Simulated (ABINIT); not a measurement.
**LiHF2 (R-3m): G0W0 in ABINIT against the exchange cutoff**

Aim: move the exchange cutoff of a G0W0 run on LiHF2 (R-3m) over a wide range.

Method: LDA and many-body steps on it, plane waves, in ABINIT 10.8.3.

Most raw output is cut from this account.

**1. Set-up**

It takes space group R-3m (No. 166, trigonal). The conventional cell has a = 2.934 Å, b = 2.934 Å, c = 13.100 Å, α = 90.00°, β = 90.00°, γ = 120.00°. Nearest to Li lie 6 F at 1.99 Å. H has 2 F at 1.14 Å nearest. Nearest to F lie 1 H at 1.14 Å and 3 Li at 1.99 Å. Farther neighbours and most contacts between anions are not listed.

The cell and positions are those that the Materials Project relaxed with its own functionals (PBE, PBE+U or r2SCAN), kept fixed.

**2. Screening, 4×4×4 mesh, 22 bands, screening to 106.1 eV**

This step: ABINIT 10.8.3; RPA screening on LDA, plane waves, norm-conserving pseudopotentials.

The RPA dielectric matrix is built and inverted for each q.

run.abi reads:

```
acell 3*1.0 Angstrom
rprim 
  1.466983587415 0.846963369091 4.366688724100
  -1.466983587415 0.846963369091 4.366688724100
  0.000000000000 -1.693926738182 4.366688724100
ntypat 3
znucl 3 1 9
natom 4
typat 1 2 3 3
xred 
  0.000000000000 0.000000000000 0.000000000000
  0.500000000000 0.500000000000 0.500000000000
  0.413301880000 0.413301880000 0.413301880000
  0.586698120000 0.586698120000 0.586698120000
pp_dirpath "pseudos"
pseudos "Li.upf, H.upf, F.upf"
ecut 36
ngkpt 4 4 4
nshiftk 1
shiftk 0 0 0
kptopt 1
chksymbreak 0
istwfk *1
occopt 1
irdwfk 1
optdriver 3
nband 22
ecuteps 3.9
inclvkb 2
awtr 1
symchi 1
indata_prefix "in"
outdata_prefix "out"
tmpdata_prefix "tmp"
```

The run is started by

```
$ OMP_NUM_THREADS=1 mpirun -n 4 abinit run.abi > log
```

Run time: 7 s. Hardware: 4 MPI ranks of Arm Neoverse V2, shared host; peak memory 0.65 GiB; 28 s of CPU time.

This step gave:

```yaml
eps_infinity_with_local_fields_on_this_mesh_along_the_program_s_q_direction: 1.862
the_same_without_local_fields: 1.920
plasma_frequency: 27.61 eV
plane_waves_in_the_screening_matrix: 85
```

Local fields lower ε∞ by 3 %.

**3. 3.6 Ha**

This step: G0W0 on LDA, plane waves, norm-conserving pseudopotentials.

run.abi, as its differences from that of step 2:

```diff
@@ -25,8 +25,17 @@
 irdwfk 1
-optdriver 3
+optdriver 4
 nband 22
+gwcalctyp 0
+ecutsigx 3.6
+symsigma 1
+nkptgw 2
+kptgw 
+  0.5000000000 0.5000000000 0.5000000000
+  0.0000000000 0.0000000000 0.0000000000
+bdgw 
+  8 11
+  8 11
 ecuteps 3.9
-inclvkb 2
-awtr 1
-symchi 1
+irdscr 1
+ppmodel 1
 indata_prefix "in"
```

The job ended after 2.2 s (4 MPI ranks; peak memory 0.15 GiB).

Numbers from this step:

```yaml
g0w0_gap_on_the_points_computed: 11.09 eV
starting_gap_on_the_mesh: 8.102 eV
k_of_the_valence_top: 0.5, 0.5, 0.5
k_of_the_conduction_bottom: 0, 0, 0
z_at_the_valence_top: 0.833
z_at_the_conduction_bottom: 0.902
least_direct_g0w0_gap_on_the_computed_points: 11.39 eV
```

**4. 7.2 Ha**

run.abi, as its differences from that of step 3:

```diff
@@ -28,3 +28,3 @@
 gwcalctyp 0
-ecutsigx 3.6
+ecutsigx 7.2
 symsigma 1
```

Run time: 2.4 s. Hardware: 4 MPI ranks; peak memory 0.15 GiB; 9.1 s of CPU time.

Numbers from this step:

```
G0W0 gap on the points computed              : 12.16 eV
starting gap on the mesh                     : 8.102 eV
k of the valence top                         : 0.5, 0.5, 0.5
k of the conduction bottom                   : 0, 0, 0
Z at the valence top                         : 0.83
Z at the conduction bottom                   : 0.901
least direct G0W0 gap on the computed points : 12.44 eV
```

**5. 14.4 Ha**

The self-energy is evaluated for the states that the input lists, and the levels follow from it, in one-shot runs by the linearised quasiparticle equation.

run.abi, as its differences from that of step 4:

```diff
@@ -28,3 +28,3 @@
 gwcalctyp 0
-ecutsigx 7.2
+ecutsigx 14.4
 symsigma 1
```

Run time: 2.4 s. Hardware: 4 MPI ranks; peak memory 0.15 GiB; 9.3 s of CPU time.

Numbers from this step:

| Property | Result |
| --- | --- |
| G0W0 gap on the points computed | 12.92 eV |
| starting gap on the mesh | 8.102 eV |
| k of the valence top | 0.5, 0.5, 0.5 |
| k of the conduction bottom | 0, 0, 0 |
| least direct G0W0 gap on the computed points | 13.17 eV |

The gap on the mesh goes from 8.10 eV to 12.92 eV, a correction of +4.82 eV.

**6. 25.2 Ha**

run.abi, as its differences from that of step 5:

```diff
@@ -28,3 +28,3 @@
 gwcalctyp 0
-ecutsigx 14.4
+ecutsigx 25.2
 symsigma 1
```

Wall time 2.6 s (4 MPI ranks); peak memory 0.18 GiB.

This step gave:

- G0W0 gap on the points computed: 13.17 eV
- starting gap on the mesh: 8.102 eV
- k of the valence top: 0.5, 0.5, 0.5
- k of the conduction bottom: 0, 0, 0
- least direct G0W0 gap on the computed points: 13.41 eV

Against the run before, the gap moves by +0.253 eV.

**7. 36 Ha**

run.abi, as its differences from that of step 6:

```diff
@@ -28,3 +28,3 @@
 gwcalctyp 0
-ecutsigx 25.2
+ecutsigx 36
 symsigma 1
```

The job ended after 2.7 s (4 MPI ranks; peak memory 0.2 GiB).

Numbers from this step:

```yaml
g0w0_gap_on_the_points_computed: 13.22 eV
starting_gap_on_the_mesh: 8.102 eV
k_of_the_valence_top: 0.5, 0.5, 0.5
k_of_the_conduction_bottom: 0, 0, 0
least_direct_g0w0_gap_on_the_computed_points: 13.46 eV
```

Against the run before, the gap moves by +0.047 eV.

**8. The runs together**

Times are wall times on 4 MPI ranks of Arm Neoverse V2, shared host, good to a factor of about two. A run's time includes the screening step that it read.

| run | mesh | bands | screening cutoff (eV) | DFT gap (eV) | gap on the mesh (eV) | direct (eV) | ε∞ used | time |
| --- | --- | --- | --- | --- | --- | --- | --- | --- |
| 3.6 Ha | 4×4×4 | 22 | 106.1 | 8.102 | 11.088 | 11.395 | 1.86 | 9.2 s |
| 7.2 Ha | 4×4×4 | 22 | 106.1 | 8.102 | 12.164 | 12.437 | 1.86 | 9.4 s |
| 14.4 Ha | 4×4×4 | 22 | 106.1 | 8.102 | 12.920 | 13.168 | 1.86 | 9.4 s |
| 25.2 Ha | 4×4×4 | 22 | 106.1 | 8.102 | 13.173 | 13.415 | 1.86 | 9.6 s |
| 36 Ha | 4×4×4 | 22 | 106.1 | 8.102 | 13.220 | 13.461 | 1.86 | 9.7 s |

**9. What came out**

- 3.6 Ha: 11.088 eV
- 7.2 Ha: 12.164 eV
- 14.4 Ha: 12.920 eV
- 25.2 Ha: 13.173 eV
- 36 Ha: 13.220 eV
- known limits: not at the basis limit

The setting moved: exchange cutoff. From 3.6 Ha to 36 Ha the gap moves by +2.13 eV. The last step still moves it by +0.047 eV. Bands and screening cutoff are coupled, so a series along one setting does not show full convergence. Below the screening cutoff the correlation part is cut too. Bands and cutoff are finite, so the gap is not at the basis limit. The miss can reach some tenths of an eV and take either sign; the mesh is an error of its own. In the G0W0 runs levels were corrected at 2 k points alone, so a gap called «on the mesh» is the least over those, and an edge elsewhere would be missed.

[Paths, hosts, dates, memory and timing lines, banners, echoed tables and standing remarks are left out of the program output.]

[Logs are printed without paths, hosts, clocks, repeated set-up lines and the standing remarks that a program may print on its own settings, such as how far it seeks lower states.]

[Runs of the session that timed out or met a known fault of the program may be left out.]

[Hosts, paths, dates, database ids (printed as entryN), source tags and the programs' standing remarks are cut or masked in the printed files.]

[G0W0 gaps are taken among the corrected bands and points alone; a level outside them can change the order at an edge.]

[Where the unnamed code stands beside ABINIT at settings called matched, ABINIT's density can come from a denser mesh and the files from another edition; pairs whose starting gaps differed by over 0.03 eV were left out, so agreement reads better than it is.]
